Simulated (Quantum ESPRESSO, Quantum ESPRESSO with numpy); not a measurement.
## CaO (Lime): deformation potentials from strained cells

Wanted: volume and shear deformation potentials of CaO (Lime), with elastic constants from the same runs.

Method: DFT PBE, scalar-relativistic, plane waves, PseudoDojo norm-conserving pseudopotentials, table sr-pbe-0.4.1-standard, in Quantum ESPRESSO 7.5.

This is a report of a sequence of runs, with most program output left out.

### 1. The starting structure

The structure is cubic, space group Fm-3m (No. 225). Conventional cell: a = 4.813 Å, b = 4.813 Å, c = 4.813 Å, α = 90.00°, β = 90.00°, γ = 90.00°. Nearest to Ca lie 6 O at 2.41 Å. O has 6 Ca at 2.41 Å nearest. Farther neighbours and most contacts between anions are not listed.

### 2. Ground state

The self-consistent density of the unstrained cell, on which its band runs build.

The input, scf.in:

```
&CONTROL
  calculation = 'scf'
  prefix      = 'x'
  outdir      = './tmp'
  pseudo_dir  = './pseudo'
  tprnfor     = .true.
  tstress     = .true.
/
&SYSTEM
  ibrav       = 0
  nat         = 2
  ntyp        = 2
  ecutwfc     = 84.0
  occupations = 'fixed'
  nbnd        = 10
/
&ELECTRONS
  conv_thr         = 1.0d-12
  mixing_beta      = 0.7
  electron_maxstep = 100
/
ATOMIC_SPECIES
 Ca     40.0780  Ca.upf
 O      15.9990  O.upf
CELL_PARAMETERS angstrom
     0.000000000    2.406500000    2.406500000
     2.406500000    0.000000000    2.406500000
     2.406500000    2.406500000    0.000000000
ATOMIC_POSITIONS crystal
 Ca     0.000000000   0.000000000   0.000000000
 O      0.500000000   0.500000000   0.500000000
K_POINTS automatic
 8 8 8 0 0 0
```

On the command line:

```console
OMP_NUM_THREADS=1 mpirun -n 4 pw.x -nk 4 -in scf.in > scf.out
```

It took 6.5 s on 4 MPI ranks of Arm Neoverse V1, shared host; peak memory 0.08 GiB.

This step gave:

| Quantity | Value |
| --- | --- |
| free energy | -1507.1633 eV |
| energy per atom | -753.5817 eV |
| volume per atom | 13.94 Å³ |
| pressure | 0.8880 GPa |
| gap on the ground-state mesh | 3.662 eV |

At this level the gap is 3.66 eV on the k-mesh of the self-consistent run, which can miss the band edges.

### 3. Curvature at the band edges

Central differences along 13 directions give the curvature at each extremum. Two step lengths are used, which the caption names.

The input, bands.in:

```
&CONTROL
  verbosity = 'high'
  calculation = 'bands'
  prefix      = 'x'
  outdir      = './tmp'
  pseudo_dir  = './pseudo'
/
&SYSTEM
  nbnd = 16
  ibrav       = 0
  nat         = 2
  ntyp        = 2
  ecutwfc     = 84.0
  occupations = 'fixed'
/
&ELECTRONS
  diago_full_acc = .true.
  diago_thr_init = 1.0d-9
  conv_thr         = 1.0d-12
  mixing_beta      = 0.7
  electron_maxstep = 100
/
ATOMIC_SPECIES
 Ca     40.0780  Ca.upf
 O      15.9990  O.upf
CELL_PARAMETERS angstrom
     0.000000000    2.406500000    2.406500000
     2.406500000    0.000000000    2.406500000
     2.406500000    2.406500000    0.000000000
ATOMIC_POSITIONS crystal
 Ca     0.000000000   0.000000000   0.000000000
 O      0.500000000   0.500000000   0.500000000
K_POINTS crystal
 159
   0.000000000 -0.500000000 -0.500000000 1
   0.000000000 -0.484679745 -0.484679745 1
   0.015320255 -0.500000000 -0.484679745 1
   0.015320255 -0.484679745 -0.500000000 1
   0.010833056 -0.489166944 -0.478333888 1
  -0.010833056 -0.489166944 -0.500000000 1
   0.010833056 -0.478333888 -0.489166944 1
  -0.010833056 -0.500000000 -0.489166944 1
      [... 151 more points cut here ...]
```

On the command line:

```console
OMP_NUM_THREADS=1 mpirun -n 4 pw.x -nk 4 -in bands.in > bands.out
```

Wall time 19 s (4 MPI ranks); peak memory 0.08 GiB; 76 s of CPU time.

This step gave:

| Property | Result |
| --- | --- |
| gap | 3.662 eV |
| least direct gap at the extrema | 4.036 eV |

Principal masses from central differences at 0.008 and 0.03 1/Å; none where several bands meet, where no mass tensor could be fitted or where the gap at the point is too small for a parabola; 0.04 and 0.08 1/Å away from Γ, extrapolated to zero step, since the plane-wave count jumps with k. Band extrema:

```csv
band,point,k1,k2,k3,valleys in the zone,degeneracy,E - E_VBM (eV),direct gap there (eV),m1 (m_e),m2 (m_e),m3 (m_e),DOS mass of one valley (m_e),conductivity mass (m_e),non-parabolicity (1/eV)
conduction,X,0,0.5,0.5,3,1,3.662,4.036,0.44,0.44,1.42,0.651,0.572,-
valence,Γ,0,0,0,1,3,0,4.715,-,-,-,-,-,-
valence,X,0,0.5,0.5,3,2,-0.3739,4.036,-,-,-,-,-,-
```

The refined gap is 3.662 eV, within a few meV of the value on the ground-state mesh. The valence top is threefold here, which spin–orbit coupling would split.

### 4. Ground state of the strained cell: uniform, +1 %

Uniform scaling of the cell gives the volume potentials and the stiffness against it.

The cell differs from the one that the last finished run ended in (a 3.403 → 3.437 Å, b 3.403 → 3.437 Å, c 3.403 → 3.437 Å).

scf.in: that of step 2 with these lines changed.

```diff
@@ -17,3 +17,3 @@
 &ELECTRONS
-  conv_thr         = 1.0d-12
+  conv_thr         = 1.0d-10
   mixing_beta      = 0.7
@@ -25,5 +25,5 @@
 CELL_PARAMETERS angstrom
-     0.000000000    2.406500000    2.406500000
-     2.406500000    0.000000000    2.406500000
-     2.406500000    2.406500000    0.000000000
+     0.000000000    2.430565000    2.430565000
+     2.430565000    0.000000000    2.430565000
+     2.430565000    2.430565000    0.000000000
 ATOMIC_POSITIONS crystal
@@ -32,2 +32,2 @@
 K_POINTS automatic
- 8 8 8 0 0 0
+ 6 6 6 0 0 0
```

On the command line:

```console
OMP_NUM_THREADS=1 mpirun -n 4 pw.x -nk 4 -in scf.in > scf.out
```

Run time: 3.8 s. Hardware: 4 MPI ranks; peak memory 0.4 GiB.

A gap read on the k-mesh alone can miss the band edges.

### 5. Strained cell: uniform, +1 %

The levels at the band extrema in this cell.

The input, bands.in:

```
&CONTROL
  verbosity = 'high'
  calculation = 'bands'
  prefix      = 'x'
  outdir      = './tmp'
  pseudo_dir  = './pseudo'
/
&SYSTEM
  nbnd = 16
  ibrav       = 0
  nat         = 2
  ntyp        = 2
  ecutwfc     = 84.0
  occupations = 'fixed'
/
&ELECTRONS
  diago_full_acc = .true.
  diago_thr_init = 1.0d-9
  conv_thr         = 1.0d-10
  mixing_beta      = 0.7
  electron_maxstep = 100
/
ATOMIC_SPECIES
 Ca     40.0780  Ca.upf
 O      15.9990  O.upf
CELL_PARAMETERS angstrom
     0.000000000    2.430565000    2.430565000
     2.430565000    0.000000000    2.430565000
     2.430565000    2.430565000    0.000000000
ATOMIC_POSITIONS crystal
 Ca     0.000000000   0.000000000   0.000000000
 O      0.500000000   0.500000000   0.500000000
K_POINTS crystal
 4
   0.000000000  0.500000000  0.500000000 1
   0.500000000  0.000000000  0.500000000 1
   0.500000000  0.500000000  0.000000000 1
   0.000000000  0.000000000  0.000000000 1
```

On the command line:

```console
OMP_NUM_THREADS=1 mpirun -n 4 pw.x -nk 4 -in bands.in > bands.out
```

Elapsed: 1.2 s, on 4 MPI ranks; peak memory 0.4 GiB; 4.7 s of CPU time.

From the highest filled level of the list; bands 1 to 8 are filled. Levels at the listed points:

```csv
k1,k2,k3,band 6 (eV),band 7 (eV),band 8 (eV),band 9 (eV),band 10 (eV),band 11 (eV)
0,0.5,0.5,-1.309,-0.3789,-0.3789,3.666,7.804,8.697
0.5,0,0.5,-1.309,-0.3789,-0.3789,3.666,7.804,8.697
0.5,0.5,0,-1.309,-0.3789,-0.3789,3.666,7.804,8.697
0,0,0,0,0,0,4.475,6.151,6.151
```

### 6. Ground state of the strained cell: uniform, -1 %

The same strain reversed: the difference of the two runs gives the linear term.

The cell differs from the one that the last finished run ended in (a 3.437 → 3.369 Å, b 3.437 → 3.369 Å, c 3.437 → 3.369 Å).

scf.in: that of step 4 with these lines changed.

```diff
@@ -25,5 +25,5 @@
 CELL_PARAMETERS angstrom
-     0.000000000    2.430565000    2.430565000
-     2.430565000    0.000000000    2.430565000
-     2.430565000    2.430565000    0.000000000
+     0.000000000    2.382435000    2.382435000
+     2.382435000    0.000000000    2.382435000
+     2.382435000    2.382435000    0.000000000
 ATOMIC_POSITIONS crystal
```

On the command line:

```console
OMP_NUM_THREADS=1 mpirun -n 4 pw.x -nk 4 -in scf.in > scf.out
```

Run time: 3.1 s. Hardware: 4 MPI ranks; peak memory 0.4 GiB.

The run ends at a pressure of 4.41 GPa.

### 7. Strained cell: uniform, -1 %

bands.in: that of step 5 with these lines changed.

```diff
@@ -26,5 +26,5 @@
 CELL_PARAMETERS angstrom
-     0.000000000    2.430565000    2.430565000
-     2.430565000    0.000000000    2.430565000
-     2.430565000    2.430565000    0.000000000
+     0.000000000    2.382435000    2.382435000
+     2.382435000    0.000000000    2.382435000
+     2.382435000    2.382435000    0.000000000
 ATOMIC_POSITIONS crystal
```

On the command line:

```console
OMP_NUM_THREADS=1 mpirun -n 4 pw.x -nk 4 -in bands.in > bands.out
```

It took 1.2 s on 4 MPI ranks; peak memory 0.4 GiB.

From the highest filled level of the list; bands 1 to 8 are filled. Levels at the listed points:

```csv
k1,k2,k3,band 6 (eV),band 7 (eV),band 8 (eV),band 9 (eV),band 10 (eV),band 11 (eV)
0,0.5,0.5,-1.285,-0.367,-0.367,3.653,8.249,9.041
0.5,0,0.5,-1.285,-0.367,-0.367,3.653,8.249,9.041
0.5,0.5,0,-1.285,-0.367,-0.367,3.653,8.249,9.041
0,0,0,0,0,0,4.966,6.302,6.302
```

### 8. Ground state of the strained cell: along z, +1 %

A stretch along z lowers the symmetry: it can split degenerate edges and shift valleys on the z axis against those on x and y.

The cell differs from the one that the last finished run ended in (a 3.369 → 3.420 Å, b 3.369 → 3.420 Å, c 3.369 → 3.403 Å, γ 60.0 → 59.7°).

scf.in: that of step 6 with these lines changed.

```diff
@@ -25,5 +25,5 @@
 CELL_PARAMETERS angstrom
-     0.000000000    2.382435000    2.382435000
-     2.382435000    0.000000000    2.382435000
-     2.382435000    2.382435000    0.000000000
+     0.000000000    2.406500000    2.430565000
+     2.406500000    0.000000000    2.430565000
+     2.406500000    2.406500000    0.000000000
 ATOMIC_POSITIONS crystal
```

On the command line:

```console
OMP_NUM_THREADS=1 mpirun -n 4 pw.x -nk 4 -in scf.in > scf.out
```

Run time: 5.1 s. Hardware: 4 MPI ranks; peak memory 0.4 GiB.

The run ends at a pressure of -0.15 GPa.

### 9. Strained cell: along z, +1 %

bands.in: that of step 7 with these lines changed.

```diff
@@ -26,5 +26,5 @@
 CELL_PARAMETERS angstrom
-     0.000000000    2.382435000    2.382435000
-     2.382435000    0.000000000    2.382435000
-     2.382435000    2.382435000    0.000000000
+     0.000000000    2.406500000    2.430565000
+     2.406500000    0.000000000    2.430565000
+     2.406500000    2.406500000    0.000000000
 ATOMIC_POSITIONS crystal
```

On the command line:

```console
OMP_NUM_THREADS=1 mpirun -n 4 pw.x -nk 4 -in bands.in > bands.out
```

The job ended after 1.3 s (4 MPI ranks; peak memory 0.4 GiB; 4.9 s of CPU time).

From the highest filled level of the list; bands 1 to 8 are filled. Levels at the listed points:

```csv
k1,k2,k3,band 6 (eV),band 7 (eV),band 8 (eV),band 9 (eV),band 10 (eV),band 11 (eV)
0,0.5,0.5,-1.292,-0.4002,-0.3822,3.646,7.943,8.806
0.5,0,0.5,-1.292,-0.4002,-0.3822,3.646,7.943,8.806
0.5,0.5,0,-1.346,-0.3664,-0.3664,3.677,7.934,8.806
0,0,0,-0.0218,0,0,4.623,6.151,6.217
```

### 10. Ground state of the strained cell: along z, -1 %

The opposite sign, so that central differences cancel the even orders.

The cell differs from the one that the last finished run ended in (a 3.420 → 3.386 Å, b 3.420 → 3.386 Å, α 60.2 → 59.8°, β 60.2 → 59.8°, γ 59.7 → 60.3°).

scf.in: that of step 8 with these lines changed.

```diff
@@ -25,4 +25,4 @@
 CELL_PARAMETERS angstrom
-     0.000000000    2.406500000    2.430565000
-     2.406500000    0.000000000    2.430565000
+     0.000000000    2.406500000    2.382435000
+     2.406500000    0.000000000    2.382435000
      2.406500000    2.406500000    0.000000000
```

On the command line:

```console
OMP_NUM_THREADS=1 mpirun -n 4 pw.x -nk 4 -in scf.in > scf.out
```

It took 5.3 s on 4 MPI ranks; peak memory 0.4 GiB; 21 s of CPU time.

The run ends at a pressure of 2.04 GPa.

### 11. Strained cell: along z, -1 %

bands.in: that of step 9 with these lines changed.

```diff
@@ -26,4 +26,4 @@
 CELL_PARAMETERS angstrom
-     0.000000000    2.406500000    2.430565000
-     2.406500000    0.000000000    2.430565000
+     0.000000000    2.406500000    2.382435000
+     2.406500000    0.000000000    2.382435000
      2.406500000    2.406500000    0.000000000
```

On the command line:

```console
OMP_NUM_THREADS=1 mpirun -n 4 pw.x -nk 4 -in bands.in > bands.out
```

The job ended after 1.2 s (4 MPI ranks; peak memory 0.4 GiB).

From the highest filled level of the list; bands 1 to 8 are filled. Levels at the listed points:

```csv
k1,k2,k3,band 6 (eV),band 7 (eV),band 8 (eV),band 9 (eV),band 10 (eV),band 11 (eV)
0,0.5,0.5,-1.331,-0.3903,-0.3685,3.654,8.074,8.913
0.5,0,0.5,-1.331,-0.3903,-0.3685,3.654,8.074,8.913
0.5,0.5,0,-1.272,-0.4059,-0.4059,3.622,8.091,8.908
0,0,0,-0.0248,-0.0248,0,4.777,6.214,6.214
```

### 12. Ground state of the strained cell: shear along [111], +1 %

A shear along [111] gives the trigonal potential and C44.

The cell differs from the one that the last finished run ended in (a 3.386 → 3.438 Å, b 3.386 → 3.438 Å, c 3.403 → 3.438 Å, α 59.8 → 58.7°, β 59.8 → 58.7°, γ 60.3 → 58.7°).

scf.in: that of step 10 with these lines changed.

```diff
@@ -25,5 +25,5 @@
 CELL_PARAMETERS angstrom
-     0.000000000    2.406500000    2.382435000
-     2.406500000    0.000000000    2.382435000
-     2.406500000    2.406500000    0.000000000
+     0.048130000    2.430565000    2.430565000
+     2.430565000    0.048130000    2.430565000
+     2.430565000    2.430565000    0.048130000
 ATOMIC_POSITIONS crystal
```

On the command line:

```console
OMP_NUM_THREADS=1 mpirun -n 4 pw.x -nk 4 -in scf.in > scf.out
```

The job ended after 5.2 s (4 MPI ranks; peak memory 0.4 GiB).

The run ends at a pressure of 0.89 GPa.

### 13. Strained cell: shear along [111], +1 %

bands.in: that of step 11 with these lines changed.

```diff
@@ -26,5 +26,5 @@
 CELL_PARAMETERS angstrom
-     0.000000000    2.406500000    2.382435000
-     2.406500000    0.000000000    2.382435000
-     2.406500000    2.406500000    0.000000000
+     0.048130000    2.430565000    2.430565000
+     2.430565000    0.048130000    2.430565000
+     2.430565000    2.430565000    0.048130000
 ATOMIC_POSITIONS crystal
```

On the command line:

```console
OMP_NUM_THREADS=1 mpirun -n 4 pw.x -nk 4 -in bands.in > bands.out
```

Elapsed: 1.3 s, on 4 MPI ranks; peak memory 0.4 GiB.

From the highest filled level of the list; bands 1 to 8 are filled. Levels at the listed points:

```csv
k1,k2,k3,band 6 (eV),band 7 (eV),band 8 (eV),band 9 (eV),band 10 (eV),band 11 (eV)
0,0.5,0.5,-1.338,-0.4562,-0.3632,3.619,7.973,8.818
0.5,0,0.5,-1.338,-0.4562,-0.3632,3.619,7.973,8.818
0.5,0.5,0,-1.338,-0.4562,-0.3632,3.619,7.973,8.818
0,0,0,-0.1046,0,0,4.66,6.014,6.275
```

### 14. Ground state of the strained cell: shear along [111], -1 %

The cell differs from the one that the last finished run ended in (a 3.438 → 3.370 Å, b 3.438 → 3.370 Å, c 3.438 → 3.370 Å, α 58.7 → 61.3°, β 58.7 → 61.3°, γ 58.7 → 61.3°).

scf.in: that of step 12 with these lines changed.

```diff
@@ -25,5 +25,5 @@
 CELL_PARAMETERS angstrom
-     0.048130000    2.430565000    2.430565000
-     2.430565000    0.048130000    2.430565000
-     2.430565000    2.430565000    0.048130000
+    -0.048130000    2.382435000    2.382435000
+     2.382435000   -0.048130000    2.382435000
+     2.382435000    2.382435000   -0.048130000
 ATOMIC_POSITIONS crystal
```

On the command line:

```console
OMP_NUM_THREADS=1 mpirun -n 4 pw.x -nk 4 -in scf.in > scf.out
```

It took 5.9 s on 4 MPI ranks; peak memory 0.4 GiB.

The run ends at a pressure of 0.89 GPa.

### 15. Strained cell: shear along [111], -1 %

bands.in: that of step 13 with these lines changed.

```diff
@@ -26,5 +26,5 @@
 CELL_PARAMETERS angstrom
-     0.048130000    2.430565000    2.430565000
-     2.430565000    0.048130000    2.430565000
-     2.430565000    2.430565000    0.048130000
+    -0.048130000    2.382435000    2.382435000
+     2.382435000   -0.048130000    2.382435000
+     2.382435000    2.382435000   -0.048130000
 ATOMIC_POSITIONS crystal
```

On the command line:

```console
OMP_NUM_THREADS=1 mpirun -n 4 pw.x -nk 4 -in bands.in > bands.out
```

Run time: 1.3 s. Hardware: 4 MPI ranks; peak memory 0.4 GiB; 5 s of CPU time.

From the highest filled level of the list; bands 1 to 8 are filled. Levels at the listed points:

```csv
k1,k2,k3,band 6 (eV),band 7 (eV),band 8 (eV),band 9 (eV),band 10 (eV),band 11 (eV)
0,0.5,0.5,-1.368,-0.4871,-0.3924,3.59,7.942,8.788
0.5,0,0.5,-1.368,-0.4871,-0.3924,3.59,7.942,8.788
0.5,0.5,0,-1.368,-0.4871,-0.3924,3.59,7.942,8.788
0,0,0,-0.0973,-0.0973,0,4.636,6.05,6.05
```

### 16. Deformation potentials

Levels of different cells share no zero. Differences between bands need none; single edges are taken against the potential at the nuclei and a deep semicore band.

This step: DFT PBE, scalar-relativistic, plane waves, PseudoDojo norm-conserving pseudopotentials, table sr-pbe-0.4.1-standard (Quantum ESPRESSO with numpy post-processing).

Numbers from this step:

* bulk modulus: 109.7 GPa
* conduction volume potential: 4.8 eV, from the deepest semicore band
* valence volume potential: 4.593 eV, from the deepest semicore band
* C11: 210.6 GPa
* C12: 59 GPa
* C44: 76.2 GPa
* shear deformation potential b: -0.778 eV (Bir-Pikus, valence band at Γ)
* shear deformation potential d: -1.943 eV (Bir-Pikus, valence band at Γ)
* Ξu of the X valleys: 3.158 eV, Herring-Vogt Xi_u of that conduction valley
* effective acoustic potentials: 5.25, 5.29 eV, electrons and holes, as the scattering model takes them: the volume part, with a shear part where a uniaxial potential or b and d were obtained; below cubic symmetry the r.m.s. over the strain directions that were run, each counted once
* volume deformation potential of the gap: 0.207 eV, dE_gap/dlnV
* pressure coefficient of the gap: -1.9 meV/GPa

Central differences at +-0.01; hydro per unit volume strain; trig: xy = yz = xz; mean over a degenerate set; potential at the nuclei: smooth potential under a Gaussian of 0.2 Å, mean over atoms; neither reference gives absolute potentials. Deformation, by row:

```csv
strain,band,point,kx (Å⁻¹),ky (Å⁻¹),kz (Å⁻¹),"dE/d(strain), from the electrostatic potential at the nuclei (eV)",the same from the deepest semicore band (eV),lowest branch less the mean (eV),highest branch less the mean (eV)
hydro,conduction,X,-1.305,0,0,3.38,4.8,-,-
hydro,valence,Γ,0,0,0,3.173,4.593,0,0
zz,conduction,X,-1.305,0,0,2.319,3.748,-,-
zz,conduction,X,0,0,-1.305,5.477,6.906,-,-
zz,valence,Γ,0,0,0,3.176,4.605,-1.556,0.778
trig,conduction,X,-1.305,0,0,-0.037,-0.033,-,-
trig,valence,Γ,0,0,0,0.011,0.015,-6.731,3.366
```

One per cent more volume, by uniform scaling, moves the gap of 3.66 eV by +2 meV.

### 17. What came out

```json
{"bulk modulus": "109.7 GPa", "conduction volume potential": "4.8 eV, from the deepest semicore band", "valence volume potential": "4.593 eV, from the deepest semicore band", "C11": "210.6 GPa", "C12": "59 GPa", "C44": "76.2 GPa", "shear deformation potential b": "-0.778 eV (Bir-Pikus, valence band at Γ)", "shear deformation potential d": "-1.943 eV (Bir-Pikus, valence band at Γ)", "Ξu of the X valleys": "3.158 eV, Herring-Vogt Xi_u of that conduction valley", "effective acoustic potentials": "5.25, 5.29 eV, electrons and holes, as the scattering model takes them: the volume part, with a shear part where a uniaxial potential or b and d were obtained; below cubic symmetry the r.m.s. over the strain directions that were run, each counted once", "volume deformation potential of the gap": "0.207 eV, dE_gap/dlnV", "pressure coefficient of the gap": "-1.9 meV/GPa"}
```

In words: The gap changes by 0.21 eV per unit of uniform volume strain, and by -2 meV per GPa of hydrostatic pressure. The gap hardly moves with uniform scaling of the cell. A stretch along a cube axis splits the equivalent conduction valleys, which repopulates them and changes the conductivity mass. Differences between bands need no reference. Shifts of a single edge depend on the reference, and neither one used here is absolute. Without spin–orbit coupling the valence top is threefold; the coupling would split off one band and change the heavy-hole masses.

[Launcher and loader lines and one remark on files are left out of these logs.]

[Logs are printed without paths, hosts, clocks, repeated set-up lines and the standing remarks that a program may print on its own settings, such as how far it seeks lower states.]

[Hosts, paths, dates, database ids (printed as entryN), source tags and the programs' standing remarks are cut or masked in the printed files.]
